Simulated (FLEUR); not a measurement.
## EuZnGe: parallel and opposed starts

Does EuZnGe prefer parallel or opposed moments?

Method: PBE with U = 6 eV on Eu f; all-electron FLAPW, Dirac cores, scalar-relativistic bands, in FLEUR MaX-R8.1.

This is a report of a sequence of runs, with most program output left out.

## 1. The starting structure

It takes space group P6_3/mmc (No. 194, hexagonal). Conventional cell: a = 4.280 Å, b = 4.280 Å, c = 8.662 Å, α = 90.00°, β = 90.00°, γ = 120.00°. Eu has 6 Zn at 3.29 Å and 6 Ge at 3.29 Å nearest. Nearest to Zn lie 3 Ge at 2.47 Å and 6 Eu at 3.29 Å. Nearest to Ge lie 3 Zn at 2.47 Å and 6 Eu at 3.29 Å. Farther neighbours are not listed.

Coordinates:

```xyz
6
Lattice="4.2801 0.0000 0.0000 -2.1401 3.7067 0.0000 0.0000 0.0000 8.6623" Properties=species:S:1:pos:R:3 pbc="T T T"
Eu    0.0000    0.0000    4.3312
Eu    0.0000    0.0000    0.0000
Zn    2.1401    1.2356    6.4967
Zn    0.0000    2.4711    2.1656
Ge    2.1401    1.2356    2.1656
Ge    0.0000    2.4711    6.4967
```

The cell comes from a database of computed structures and need not be the stable phase.

## 2. Order 1, typed as ferro ++

The parallel start comes first: it shows whether parallel moments hold. The U counters the self-interaction that shrinks the moments of a localised shell.

The file n_mmp_mat seeds the f occupations with whole cubic orbitals by Hund's first rule, so that the U acts from the first pass. inpgen writes inp.xml from crystal.txt; cutoffs, mixing, functional, smearing and local orbitals are then set in the file. The k list default-1 (kpts.xml, not shown) is a Γ-centred 10×10×6 mesh; where the ranks do not divide the number of points, some are split in two of half the weight.

inp.xml reads:

```
<?xml version="1.0" encoding="UTF-8" standalone="no"?>
<fleurInput fleurInputVersion="0.39">
   <comment>
      EuZnGe
   </comment>
   <calculationSetup>
      <cutoffs Kmax="3.6" Gmax="10.8" GmaxXC="10.8" numbands="0"/>
      <scfLoop itmax="120" minDistance="0.0001" maxIterBroyd="15" imix="Anderson" alpha="0.05" precondParam="0.0" spinf="2.0" sdNocoIR="T"/>
      <coreElectrons ctail="T" frcor="F" kcrel="0" coretail_lmax="0"/>
      <xcFunctional name="pbe" relativisticCorrections="F"/>
      <magnetism jspins="2"/>
      <soc l_soc="F" theta="0.0" phi="0.0" spav="F"/>
      <expertModes spex="0" secvar="F"/>
      <geometryOptimization l_f="F" forcealpha="1.0" forcemix="BFGS" epsdisp="0.00001" epsforce="0.00001"/>
      <ldaU l_linMix="F" mixParam="0.05" spinf="1.0"/>
   </calculationSetup>
   <cell>
      <bzIntegration valenceElectrons="86.0" mode="hist" fermiSmearingEnergy="0.00367493">
         <kPointListSelection listName="default-1"/>
         <xi:include xmlns:xi="http://www.w3.org/2001/XInclude" href="kpts.xml"> </xi:include>
      </bzIntegration>
      <xi:include xmlns:xi="http://www.w3.org/2001/XInclude" href="sym.xml"> </xi:include>
      <bulkLattice scale="1.0">
         <bravaisMatrix>
            <row-1>    8.0882323759898078     0.0000000000377945     0.0000000000000000</row-1>
            <row-2>   -4.0441161880326986     7.0046147093036844     0.0000000000000000</row-2>
            <row-3>    0.0000000000000000     0.0000000000000000    16.3694138776314482</row-3>
         </bravaisMatrix>
      </bulkLattice>
   </cell>
   <atomSpecies>
      <species name="Europium (7.000" element="Eu" atomicNumber="63">
         <mtSphere radius="2.8" gridPoints="925" logIncrement="0.014"/>
         <atomicCutoffs lmax="10" lnonsphr="8"/>
         <electronConfig flipSpins="F">
            <coreConfig>(1s1/2) (2s1/2) (2p1/2) (2p3/2) (3s1/2) (3p1/2) (3p3/2) (4s1/2) (3d3/2) (3d5/2) (4p1/2) (4p3/2) (4d3/2) (4d5/2)</coreConfig>
            <valenceConfig>(5s1/2) (5p1/2) (5p3/2) (6s1/2) (4f5/2) (4f7/2)</valenceConfig>
            <stateOccupation state="(4f5/2)" spinUp="3.0" spinDown="0.0"/>
            <stateOccupation state="(4f7/2)" spinUp="4.0" spinDown="0.0"/>
         </electronConfig>
         <energyParameters s="6" p="6" d="5" f="4"/>
         <ldaU l="3" U="6.0" J="0.0" l_amf="F"/>
         <lo type="SCLO" l="0" n="5" eDeriv="0"/>
         <lo type="SCLO" l="1" n="5" eDeriv="0"/>
      </species>
      <species name="Zinc (Zn)" element="Zn" atomicNumber="30">
         <mtSphere radius="2.28" gridPoints="753" logIncrement="0.016"/>
         <atomicCutoffs lmax="8" lnonsphr="6"/>
         <electronConfig flipSpins="F">
            <coreConfig>(1s1/2) (2s1/2) (2p1/2) (2p3/2) (3s1/2) (3p1/2) (3p3/2)</coreConfig>
            <valenceConfig>(4s1/2) (3d3/2) (3d5/2)</valenceConfig>
         </electronConfig>
         <energyParameters s="4" p="4" d="3" f="4"/>
      </species>
      <species name="Germanium (Ge)" element="Ge" atomicNumber="32">
         <mtSphere radius="2.28" gridPoints="753" logIncrement="0.016"/>
         <atomicCutoffs lmax="8" lnonsphr="6"/>
         <electronConfig flipSpins="F">
            <coreConfig>(1s1/2) (2s1/2) (2p1/2) (2p3/2) (3s1/2) (3p1/2) (3p3/2)</coreConfig>
            <valenceConfig>(4s1/2) (3d3/2) (3d5/2) (4p1/2) (4p3/2)</valenceConfig>
            <stateOccupation state="(4p1/2)" spinUp="0.333333" spinDown="0.333333"/>
            <stateOccupation state="(4p3/2)" spinUp="0.666667" spinDown="0.666667"/>
         </electronConfig>
         <energyParameters s="4" p="4" d="3" f="4"/>
      </species>
   </atomSpecies>
   <atomGroups>
      <atomGroup species="Europium (7.000">
         <relPos label="                   1">.0000000000 .0000000000 1.000/2.000</relPos>
         <relPos label="                   2">.0000000000 .0000000000 .0000000000</relPos>
         <force calculate="T" relaxXYZ="TTT"/>
      </atomGroup>
      <atomGroup species="Zinc (Zn)">
         <relPos label="                   3">-1.000/3.000 1.000/3.000 -1.000/4.000</relPos>
         <relPos label="                   4">1.000/3.000 -1.000/3.000 1.000/4.000</relPos>
         <force calculate="T" relaxXYZ="TTT"/>
      </atomGroup>
      <atomGroup species="Germanium (Ge)">
         <relPos label="                   5">-1.000/3.000 1.000/3.000 1.000/4.000</relPos>
         <relPos label="                   6">1.000/3.000 -1.000/3.000 -1.000/4.000</relPos>
         <force calculate="T" relaxXYZ="TTT"/>
      </atomGroup>
   </atomGroups>
   <output dos="F" band="F" slice="F">
      <bandDOS minEnergy="-.5*Htr" maxEnergy="0.5*Htr" sigma="0.015" storeEVData="T"/>
      <plotting iplot="0" polar="F">
         <plot TwoD="T" vec1="  1.0  0.0  0.0" vec2="  0.0  1.0  0.0" vec3="  0.0  0.0  1.0" zero="  0.0  0.0  0.0" file="plot"/>
      </plotting>
      <moessbauerParams electricFieldGradient="F" isomerShift="F" coreHyperfine="F" valenceHyperfine="F"/>
   </output>
</fleurInput>
```

crystal.txt reads:

```
EuZnGe
&input film=F cartesian=F /
4.28010824992  0.00000000002  0.00000000000
-2.14005412498  3.70668247537  0.00000000000
0.00000000000  0.00000000000  8.66232078000
1.8897261246
1.0 1.0 1.0

6
63 0.00000000000  0.00000000000  0.50000000000 : 7.000
63 0.00000000000  0.00000000000  0.00000000000 : 7.000
30 0.66666666667  0.33333333333  0.75000000000
30 0.33333333333  0.66666666667  0.25000000000
32 0.66666666667  0.33333333333  0.25000000000
32 0.33333333333  0.66666666667  0.75000000000

&kpt div1=10 div2=10 div3=6 gamma=T /
```

Run with:

```sh
> OMP_NUM_THREADS=1 inpgen -f crystal.txt > inpgen.log  # inp.xml is then edited as shown
> OMP_NUM_THREADS=1 mpirun -n 8 fleur_MPI > fleur.log
```

Elapsed: 78 s, on 8 MPI ranks of Arm Neoverse V2, shared host; peak memory 0.7 GiB.

Spin moment in the muffin-tin sphere by atom:

```tsv
atom	spin moment in the muffin-tin sphere (μB)
Eu1	6.95
Eu2	6.95
Zn3	0.00
Zn4	0.00
Ge5	-0.04
Ge6	-0.04
```

Numbers from this step:

| Item | Value |
| --- | --- |
| free energy | -802613.1123 eV |
| program's band gap on this mesh (in a metal only a level spacing) | 0.01633 eV |
| magnetization | 14.12 μB |
| final state | ferromagnetic |

After 20 cycles the largest moment stands at 6.95 μB.

## 3. Order 2, typed as antiferro +-

Another pattern of signs weighs the neighbour shells otherwise.

inp.xml: that of step 2 with these lines changed.

```diff
@@ -45,2 +45,16 @@
       </species>
+      <species name="Europium (-7.000" element="Eu" atomicNumber="63">
+         <mtSphere radius="2.8" gridPoints="925" logIncrement="0.014"/>
+         <atomicCutoffs lmax="10" lnonsphr="8"/>
+         <electronConfig flipSpins="F">
+            <coreConfig>(1s1/2) (2s1/2) (2p1/2) (2p3/2) (3s1/2) (3p1/2) (3p3/2) (4s1/2) (3d3/2) (3d5/2) (4p1/2) (4p3/2) (4d3/2) (4d5/2)</coreConfig>
+            <valenceConfig>(5s1/2) (5p1/2) (5p3/2) (6s1/2) (4f5/2) (4f7/2)</valenceConfig>
+            <stateOccupation state="(4f5/2)" spinUp="0.0" spinDown="3.0"/>
+            <stateOccupation state="(4f7/2)" spinUp="0.0" spinDown="4.0"/>
+         </electronConfig>
+         <energyParameters s="6" p="6" d="5" f="4"/>
+         <ldaU l="3" U="6.0" J="0.0" l_amf="F"/>
+         <lo type="SCLO" l="0" n="5" eDeriv="0"/>
+         <lo type="SCLO" l="1" n="5" eDeriv="0"/>
+      </species>
       <species name="Zinc (Zn)" element="Zn" atomicNumber="30">
@@ -69,2 +83,5 @@
          <relPos label="                   1">.0000000000 .0000000000 1.000/2.000</relPos>
+         <force calculate="T" relaxXYZ="TTT"/>
+      </atomGroup>
+      <atomGroup species="Europium (-7.000">
          <relPos label="                   2">.0000000000 .0000000000 .0000000000</relPos>
```

crystal.txt: that of step 2 with these lines changed.

```diff
@@ -10,3 +10,3 @@
 63 0.00000000000  0.00000000000  0.50000000000 : 7.000
-63 0.00000000000  0.00000000000  0.00000000000 : 7.000
+63 0.00000000000  0.00000000000  0.00000000000 : -7.000
 30 0.66666666667  0.33333333333  0.75000000000
```

Elapsed: 1.7 min, on 8 MPI ranks; peak memory 0.81 GiB; 14 min of CPU time.

Spin moment in the muffin-tin sphere by atom:

```tsv
atom	spin moment in the muffin-tin sphere (μB)
Eu1	6.96
Eu2	-6.96
Zn3	0.00
Zn4	0.00
Ge5	0.00
Ge6	0.00
```

This step gave:

| Item | Value |
| --- | --- |
| free energy | -802613.1106 eV |
| program's band gap on this mesh (in a metal only a level spacing) | 7.82e-4 eV |
| magnetization | 0 μB |
| final state | antiferromagnetic |

It lies 0.888 meV a seeded atom over the first start, and its largest moment is 6.96 μB against 6.95 μB.

## 4. Energies of the orders

Free energies are divided by the number of seeded atoms.

Orders:

```tsv
start	final state	typed order kept	energy over the lowest (meV a seeded atom)	largest sphere moment (μB)	net moment (μB a primitive cell)	mesh matched	CPU time (s)
ferro ++	ferromagnetic	yes	0	6.952	14.12	yes	627.3
antiferro +-	antiferromagnetic	yes	0.8878	6.963	0	yes	818.5
```

## 5. Spin–orbit coupling, moments along [001]

Spin–orbit coupling ties the spins to the lattice and lets orbital moments form.

A new self-consistent run of the start ferro ++, with the moments along z. Here n_mmp_mat seeds f states of whole m by Hund's three rules.

inp.xml: that of step 2 with these lines changed.

```diff
@@ -6,3 +6,3 @@
    <calculationSetup>
-      <cutoffs Kmax="3.6" Gmax="10.8" GmaxXC="10.8" numbands="0"/>
+      <cutoffs Kmax="3.6" Gmax="10.8" GmaxXC="10.8" numbands="206"/>
       <scfLoop itmax="120" minDistance="0.0001" maxIterBroyd="15" imix="Anderson" alpha="0.05" precondParam="0.0" spinf="2.0" sdNocoIR="T"/>
@@ -11,3 +11,3 @@
       <magnetism jspins="2"/>
-      <soc l_soc="F" theta="0.0" phi="0.0" spav="F"/>
+      <soc l_soc="T" theta="0.0" phi="0.0" spav="F"/>
       <expertModes spex="0" secvar="F"/>
```

crystal.txt: that of step 2 with these lines changed.

```diff
@@ -16,2 +16,3 @@
 
+&soc 0.0000000 0.0000000 /
 &kpt div1=10 div2=10 div3=6 gamma=T /
```

Elapsed: 6.6 min, on 8 MPI ranks; peak memory 1.6 GiB.

Spin moment in the muffin-tin sphere by atom:

```tsv
atom	spin moment in the muffin-tin sphere (μB)
Eu1	6.95
Eu2	6.95
Zn3	0.00
Zn4	0.00
Ge5	-0.04
Ge6	-0.04
```

Read from the output:

```yaml
free_energy: -802613.7700 eV
program_s_band_gap_on_this_mesh_in_a_metal_only_a_level_spacing: 6.40e-9 eV
magnetization: 14.11 μB
final_state: ferromagnetic
orbital_moment_along_the_spin: -0.02162 μB
```

Orbital moment in the sphere, along the spin axis by atom:

```tsv
atom	orbital moment in the sphere, along the spin axis (μB)
Eu1	-0.0216
Eu2	-0.0216
Zn3	0.0000
Zn4	0.0000
Ge5	0.0006
Ge6	0.0006
```

## 6. Outcome

| Item | Value |
| --- | --- |
| lowest state found | ferromagnetic (typed ferro ++) |
| largest site spin moment | 6.95 μB |
| next finished state | antiferromagnetic, 0.888 meV a seeded atom higher |
| orbital moment on the atom of largest spin, along its spin (spin–orbit run) | -0.0216 μB |
| spin plus orbital moment | Eu 6.92 μB |

The lowest state found is ferromagnetic, reached from the start ferro ++, with moments up to 6.95 μB. The two lowest states lie so close that the mesh, the functional or spin–orbit coupling could swap them. The shell is near half filling, where Hund's rules give no orbital moment. Only 2 starts were tried; other patterns of signs, canted and longer-period orders were not. The f shell is half filled, so the spin-only picture is fair.

[Logs and program files are shortened in this print: banners, set-up blocks, solver, clock and traceback lines can be left out without a mark of their own.]

[Logs are printed without paths, hosts, clocks, repeated set-up lines and the standing remarks that a program may print on its own settings, such as how far it seeks lower states.]

[Hosts, paths, dates, database ids (printed as entryN), source tags and the programs' standing remarks are cut or masked in the printed files.]

[Where a cell is said to come from a database of computed structures, the database is the Materials Project.]
